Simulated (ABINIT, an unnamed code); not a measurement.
Planning a run of ABINIT 10.8.3 on MgF2 (Sellaite). The input:

```
acell 3*1.0 Angstrom
rprim 
  4.625000000000 0.000000000000 0.000000000000
  0.000000000000 4.625000000000 0.000000000000
  0.000000000000 0.000000000000 3.052000000000
ntypat 2
znucl 12 9
natom 6
typat 1 1 2 2 2 2
xred 
  0.000000000000 0.000000000000 0.000000000000
  0.500000000000 0.500000000000 0.500000000000
  0.303000000000 0.303000000000 0.000000000000
  0.197000000000 0.803000000000 0.500000000000
  0.697000000000 0.697000000000 0.000000000000
  0.803000000000 0.197000000000 0.500000000000
pp_dirpath "pseudos"
pseudos "Mg.upf, F.upf"
ecut 38
ngkpt 2 2 2
nshiftk 1
shiftk 0 0 0
kptopt 1
chksymbreak 0
istwfk *1
occopt 1
irdwfk 1
optdriver 3
nband 67
ecuteps 4.2
inclvkb 2
awtr 1
symchi 1
indata_prefix "in"
outdata_prefix "out"
tmpdata_prefix "tmp"
```

```sh
OMP_NUM_THREADS=1 mpirun -n 4 abinit run.abi > log
```

How long will it take on 4 MPI ranks of Arm Neoverse N1, shared host, and how much memory?

It took 18 s; on shared hardware allow 9.2 s to 37 s. Peak host memory was 0.79 GiB.

[Paths, hosts, dates, memory and timing lines, banners, echoed tables and standing remarks are left out of the program output.]

[Logs are printed without paths, hosts, clocks, repeated set-up lines and the standing remarks that a program may print on its own settings, such as how far it seeks lower states.]

[Runs of the session that timed out or met a known fault of the program may be left out.]

[Hosts, paths, dates, database ids (printed as entryN), source tags and the programs' standing remarks are cut or masked in the printed files.]

[G0W0 gaps are taken among the corrected bands and points alone; a level outside them can change the order at an edge.]

[Where the unnamed code stands beside ABINIT at settings called matched, ABINIT's density can come from a denser mesh and the files from another edition; pairs whose starting gaps differed by over 0.03 eV were left out, so agreement reads better than it is.]
